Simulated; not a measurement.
# Phonons of LiPd (Pm-3m) against volume, part 2 of 2

Does LiPd (Pm-3m) expand much on heating, by its phonons?

DFT PBEsol, scalar-relativistic, plane waves, PAW; PAW set soft_1.

So far, highest frequency on the path or at a solved wavevector (cm⁻¹): step 2 (response at finite wavevector) 457; step 4 (phonons at the other volume, volume ratio 0.97) 474.

## Step 5: Relaxing at another volume, volume ratio 1.03

The volume is scaled by 1.03 and held; symmetry leaves nothing to relax, so this is a single point. The modes can then be followed against volume.

input.yaml reads:

```yaml
crystal:
  lattice:
    - [2.967369879, 0.0, 0.0]
    - [0.0, 2.967369879, 0.0]
    - [0.0, 0.0, 2.967369879]
  atoms:
    - { symbol: Li, position: [0.0, 0.0, 0.0] }
    - { symbol: Pd, position: [0.5, 0.5, 0.5] }
kpoints:
  mp_grid: { grid: [16, 16, 16] }
hamiltonian:
  xc: pbesol
  pseudopotentials: { kind: paw, paw: { folder: soft_1 }, xc_functional: pbe }
scf:
  occupations: { method: methfessel_paxton, width: 0.2 }
output:
  forces: true
  stress: true
  eigenvalues: true
  write_density: true
  write_potential: true
  elf: true
  volumetric_format: npy
```

Run with:

```console
$ dft run input.yaml --threads 4 --pin off --max-ram 10240MiB --backend cpu --events-out ev --progress --plain --runs-dir out
```

Numbers of over 12 decimals in the logs are rounded to 6 here.

The program printed:

```text
[...]
Crystal: 2 atoms, lattice volume = 26.129 Å³
Basis set: ecut = 420 eV, 485 PW (Γ), exchange–correlation on 40×40×40 points (8 copies of the dense FFT grid, shifted against one another)
Bands: 15, of which v1, the nominal top of the filled ones, is band 11 counted from 1 (10 counted from 0)
Symmetry: 48 space group operations
[...]
k-points: 165 of 4096
[...]
--- Band table (eV; the first three rows and the last of 165) ---
  k-point 0: bands = [... 7 lower, 8.4223, 11.0145, 11.0145, 11.0145, 20.7725, 20.7725, 20.7725, 26.8573]
  k-point 1: bands = [... 7 lower, 8.4606, 10.9684, 10.9684, 11.0181, 20.4037, 20.8926, 20.8926, 26.7844]
  k-point 2: bands = [... 7 lower, 8.5838, 10.8408, 10.8408, 11.0284, 19.5094, 21.2426, 21.2426, 26.5772]
  k-point 164: bands = [... 7 lower, 8.2635, 11.8258, 11.8258, 18.4188, 18.4188, 18.4188, 21.1965, 21.1965]
[key lines of the parts left out:]
SCF converged after 7 iterations
Free energy (F): -7110.413552 eV
Fermi energy:    11.778403 eV
P = ⅓ Tr σ = -2.3575 GPa (-23.575 kbar)
```

Run time: 1.1 s. Hardware: 4 threads of Arm Neoverse V2, shared host; peak memory 0.34 GiB.

Numbers from this step:

```
pressure        : -2.357 GPa
volume per atom : 13.06 Å³
```

The run ends at a pressure of -2.36 GPa.

## Step 6: Phonons at the other volume, volume ratio 1.03

The phonons are repeated at this volume on the same k and q meshes.

input.yaml, the sections that differ from step 5:

```yaml
output:
  eigenvalues: true
phonons:
  method: dfpt
  qmesh: [4, 4, 4]
  temperatures: { t_max: 1000, t_step: 50 }
  qpath:
    path:
      - [[0.0, 0.0, 0.0], [0.0, 0.5, 0.0], [0.5, 0.5, 0.0], [0.0, 0.0, 0.0], [0.5, 0.5, 0.5], [0.0, 0.5, 0.0]]
      - [[0.5, 0.5, 0.5], [0.5, 0.5, 0.0]]
    npoints: 10
# crystal, kpoints, hamiltonian, scf: as in step 5
```

The program printed:

```text
[...]
Crystal: 2 atoms, lattice volume = 26.129 Å³
Basis set: ecut = 420 eV, 485 PW (Γ), exchange–correlation on 40×40×40 points (8 copies of the dense FFT grid, shifted against one another)
Bands: 15, of which v1, the nominal top of the filled ones, is band 11 counted from 1 (10 counted from 0)
Symmetry: 48 space group operations
k-points: 165 of 4096
[...]
k-point 164: bands = [... 7 lower, 8.2634, 11.8257, 11.8257, 18.4188, 18.4188, 18.4188, 21.1965, 21.1965]
[...]
ASR residual: 2.903e-5 → 0.000e0 eV/Å²; symmetrization residual: 2.396e-8 eV/Å²
  ASR residual per site (eV/Å²): 4.18e-6 2.90e-5
  Γ frequencies (cm⁻¹): 0.00 0.00 0.00 377.32 377.32 377.32
--- Phonons (arbitrary-q DFPT): 10 irreducible q on the 4×4×4 mesh ---
[...]
interpolated dispersion: 62 rows × 6 modes
[...]
[key lines of the parts left out:]
SCF converged after 9 iterations
Free energy (F): -7110.413552 eV
Fermi energy:    11.778376 eV
```

Elapsed: 4.1 min, on 4 threads; peak memory 2.1 GiB.

This step gave:

```
sum-rule residual before enforcement                       : 2.90e-5 eV/Å²
highest frequency on the path or at a solved wavevector    : 440.4 cm⁻¹
mean frequency                                             : 241.6 cm⁻¹
Debye temperature (second moment)                          : 530 K
logarithmic mean frequency                                 : 186.2 cm⁻¹
highest optical mode at the zone centre (no LO-TO term)    : 377.3 cm⁻¹
lowest optical zone-centre mode                            : 377.3 cm⁻¹
lowest mode on the q mesh (acoustic modes at Γ apart)      : 48.21 cm⁻¹
zero-point energy per atom                                 : 44.93 meV
heat capacity at 300 K                                     : 21.63 J/(mol atoms K)
vibrational entropy at 300 K                               : 29.56 J/(mol atoms K)
edges of the widest gap between branches, on path and mesh : 131, 359.2 cm⁻¹
```

Frequencies (cm⁻¹) solved at each irreducible wavevector; negative means imaginary. Frequencies by wavevector, by row:

```
q in reciprocal lattice units  star  mode 1  mode 2  mode 3  mode 4  mode 5  mode 6
                        0 0 0     1       0       0       0   377.3   377.3   377.3
                     0 0 0.25     6    66.3    66.3    84.8   369.9   369.9   412.4
                     0 0 -0.5     3    97.5    97.5   118.6     360     360   440.4
                  0 0.25 0.25    12    48.2    84.2   108.9     365   396.6   400.1
                  0 0.25 -0.5    12    91.8    95.6   100.7   359.2   387.8   423.2
                  0 -0.5 -0.5     3    77.1    77.1   102.4   359.4   412.8   412.8
               0.25 0.25 0.25     8    82.8    82.8   103.7     392     392   392.5
               0.25 0.25 -0.5    12    89.9    95.3   114.9   381.6   388.9   417.3
               0.25 -0.5 -0.5     6   102.6   102.6   120.8   388.5   411.4   411.4
               -0.5 -0.5 -0.5     1     131     131     131   414.4   414.4   414.4
```

The highest optical mode at the zone centre (no LO-TO term) is 377.3 cm⁻¹, -15.9 cm⁻¹ against the base run.

## Step 7: Grüneisen parameters

The Grüneisen parameter of a mode is minus the logarithmic change of its frequency with volume, −d ln ω / d ln V; weighted by heat capacity it gives the expansion.

This step gave:

```
bulk modulus : 86 GPa
```

The phonon branches at the labelled points (cm⁻¹):

```
    point  branch 1  branch 2  branch 3  branch 4  branch 5  branch 6
        Γ         0         0         0       393       393       393
  halfway        68        68        93       385       385       429
        X       100       100       129       374       374       457
  halfway        97       103       105       374       404       440
        M        85        85       105       374       430       430
  halfway        54        87       116       380       414       416
        Γ         0         0         0       393       393       393
  halfway        89        89       110       408       408       408
        R       141       141       141       429       429       429
  halfway        95       104       122       396       405       434
        X       100       100       129       374       374       457
jump to R       141       141       141       429       429       429
  halfway       111       111       128       403       428       428
        M        85        85       105       374       430       430
```

The same for volume x 0.97:

```
point  branch 1  branch 2  branch 3  branch 4  branch 5  branch 6
    Γ         0         0         0       410       410       410
    X       104       104       141       389       389       474
    M        94        94       107       390       449       449
    Γ         0         0         0       410       410       410
    R       151       151       151       445       445       445
    X       104       104       141       389       389       474
    R       151       151       151       445       445       445
    M        94        94       107       390       449       449
```

The same for volume x 1.03:

```
point  branch 1  branch 2  branch 3  branch 4  branch 5  branch 6
    Γ         0         0         0       377       377       377
    X        98        98       119       360       360       440
    M        77        77       102       359       413       413
    Γ         0         0         0       377       377       377
    R       131       131       131       414       414       414
    X        98        98       119       360       360       440
    R       131       131       131       414       414       414
    M        77        77       102       359       413       413
```

The first set of phonon branches as a text plot (rows in cm⁻¹):

```
    464 |      ***                                      **
    444 |    **   ***                                ***
    425 |   *        *********             **********     *******
    405 |***        *        ****   *******       ****      **
    385 |******  ***       *********                 ****     ***
    365 |      ************                             **
    346 |
    326 |
    306 |
    286 |
    267 |
    247 |
    227 |
    207 |
    188 |
    168 |
    148 |                                    ****         *
    128 |      ****                        ***  *****  *** ***
    109 |    ******************      *******      ********   ****
     89 |   ***     ****** *** *        *           ****      ***
     69 |  **             *** * *   *  *
     49 | **                 ****  * **
     30 |**                    ***  *
     10 |*                       ***
         Γ      X      M          Γ            R        X|R     M
```

Mode Grueneisen parameter -dln(w)/dln(V), modes matched by rank; at Γ the acoustic branches take the value of a neighbouring point of the path. Mode grüneisen parameters along the path, in :

```
    point  branch 1  branch 2  branch 3  branch 4  branch 5  branch 6
        Γ      1.02      1.02      2.86      1.38      1.38      1.38
  halfway      1.02      1.02      2.88      1.35      1.35      1.30
        X      1.03      1.03      2.86      1.30      1.30      1.23
  halfway      2.00      1.77      2.21      1.33      1.35      1.32
        M      3.27      3.27      0.73      1.36      1.40      1.40
  halfway      3.90      0.94      2.22      1.35      1.39      1.27
        Γ      3.87      0.97      1.99      1.38      1.38      1.38
  halfway      2.40      2.40      1.97      1.33      1.33      1.34
        R      2.38      2.38      2.38      1.19      1.19      1.19
  halfway      1.81      2.96      1.98      1.24      1.39      1.31
        X      1.03      1.03      2.86      1.30      1.30      1.23
jump to R      2.38      2.38      2.38      1.19      1.19      1.19
  halfway      2.62      2.62      1.81      1.26      1.31      1.31
        M      3.27      3.27      0.73      1.36      1.40      1.40
```

The mode Grüneisen parameters as a text plot (rows in , shown from 0.8 to 3.9 only):

```
   3.81 |                        **
   3.68 |                  **
   3.55 |
   3.42 |                **
   3.29 |              **
   3.16 |            ** *                                      **
   3.03 |          *  *                              *
   2.90 |* ******** *                               *  ***    *
   2.77 | *                                        *
   2.64 |            *                                       *
   2.51 |                 *                       *   *     *
   2.38 |           *    * **        *************        **
   2.25 |                    *     **    ***     **
   2.12 |                     **                   *  *    *
   1.99 |                       ***     *           *       *
   1.86 |                          *****            *        *
   1.73 |          *                                 *
   1.60 |
   1.47 |         *                                  *
   1.34 |************************************     ********  *****
   1.21 |     *****      *   *             *******************
   1.08 |*  * ****  *           *                      ***     *
   0.95 | ** *    **       ***** **
   0.82 |            **   *                                     *
         Γ      X      M          Γ            R        X|R     M
```

(dS/dlnV)/C_V. Thermodynamic Grueneisen parameter against temperature:

```
temperature (K)  thermodynamic Grueneisen parameter
             50                                2.15
            100                                2.05
            150                                1.93
            200                                1.86
            250                                1.81
            300                                1.79
            350                                1.77
            400                                1.77
            450                                1.76
            500                                1.75
            550                                1.75
            600                                1.75
            650                                1.75
            700                                1.74
            750                                1.74
            800                                1.74
            850                                1.74
            900                                1.74
            950                                1.74
           1000                                1.74
```

Gamma C_V/(B V) at the static volume. The volume expansion by temperature:

```
temperature (K)  volume expansion (1e-6/K)
             50                       22.2
            100                       36.9
            150                       45.8
            200                       51.8
            250                       55.7
            300                       58.3
            350                       60.0
            400                       61.3
            450                       62.1
            500                       62.8
            550                       63.3
            600                       63.7
            650                       64.0
            700                       64.2
            750                       64.4
            800                       64.5
            850                       64.7
            900                       64.8
            950                       64.9
           1000                       65.0
```

## Step 8: What came out

| Item | Value |
| --- | --- |
| bulk modulus | 86 GPa |
| thermodynamic Grüneisen parameter at 300 K | 1.791 |
| volume expansion at 300 K, estimated | 58.31 × 10⁻⁶ K⁻¹ |

By this estimate the volume grows by 58.3 × 10⁻⁶ per kelvin at 300 K. The highest optical mode at Γ goes from 410 to 377 cm⁻¹ as the cell grows, a Grüneisen parameter of 1.39. Mode parameters on the path run from 0.73 to 4.1, with a median of 1.4. Branches are matched by rank, so values near crossings are rough. The expansion is the Grüneisen estimate at the static volume, with the static bulk modulus. With no gap, or one that is small against the smearing, the frequencies hang on the k mesh and the smearing, most of all near Kohn anomalies. The phonon runs are without spin polarisation, although the cell has an odd electron count. The PAW files were made for PBE and serve the other functionals too. A phonon run warned that its eigensolver left some bands unconverged in a pass.

[Logs are printed without paths, hosts, clocks, repeated set-up lines and the standing remarks that a program may print on its own settings, such as how far it seeks lower states.]

[Hosts, paths, dates, database ids (printed as entryN), source tags and the programs' standing remarks are cut or masked in the printed files.]
